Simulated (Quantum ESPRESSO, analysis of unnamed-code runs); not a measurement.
Records of electronic-structure calculations. Some values are withheld and marked by numbers in brackets.

## CaC2 (C2/m):H_i (+1), modes by finite differences (Quantum ESPRESSO)

The cell holds 49 atoms: 16 Ca, 32 C and 1 H. Cell: a = 12.176 Å, b = 9.384 Å, c = 12.176 Å, α = 99.2°, β = 143.9°, γ = 95.2°. It derives from CaC2. Nearest the centre at fractional (0.420, 0.736, 0.316): H49 at 0.87 Å, C44 at 1.11 Å, Ca4 at 1.80 Å, C38 at 2.28 Å, C18 at 2.49 Å, C22 at 2.62 Å, C35 at 2.98 Å, Ca6 at 2.98 Å. The cell carries charge +1.

- method: Quantum ESPRESSO plane-wave DFT, PBEsol, GBRV 1.5 PBEsol potentials; relaxation of all atoms of a defect supercell at fixed charge in a uniform background (and 2 further levels or steps)
- program: Quantum ESPRESSO 7.5 and analysis of the unnamed code runs 0.2.0
- settings of one run: cutoff 612.256 eV, 152 bands, valence H: 1.0, C: 4.0, Ca: 10.0 e, potential kinds H: us, C: us, Ca: us
- cost: 25 runs, 57 min in all on 4 MPI ranks of Arm Neoverse V1, shared host (the runs of this entry)
- notes: The cell carries charge +1 in a uniform background. Limits: harmonic modes at zero temperature, one cell at the zone centre, and PBEsol’s own bond lengths, which move frequencies by a few per cent; hydrogen in a bridge or a short hydrogen bond is strongly anharmonic, and modes on the outer displaced atoms depend on the cut.
- atoms displaced: 4
- highest modes: [1]
- highest mode lies on: H49, share 0.85

Q: Give the missing entries.

[1] highest modes (H_i (antibonding, by C)): 2729, 1346, 1310, 1162 cm⁻¹. The highest mode lies at 2729 cm⁻¹, with a share of 0.85 on H49.

[Hosts, paths, dates, database ids (printed as entryN), source tags and the programs' standing remarks are cut or masked in the printed files.]
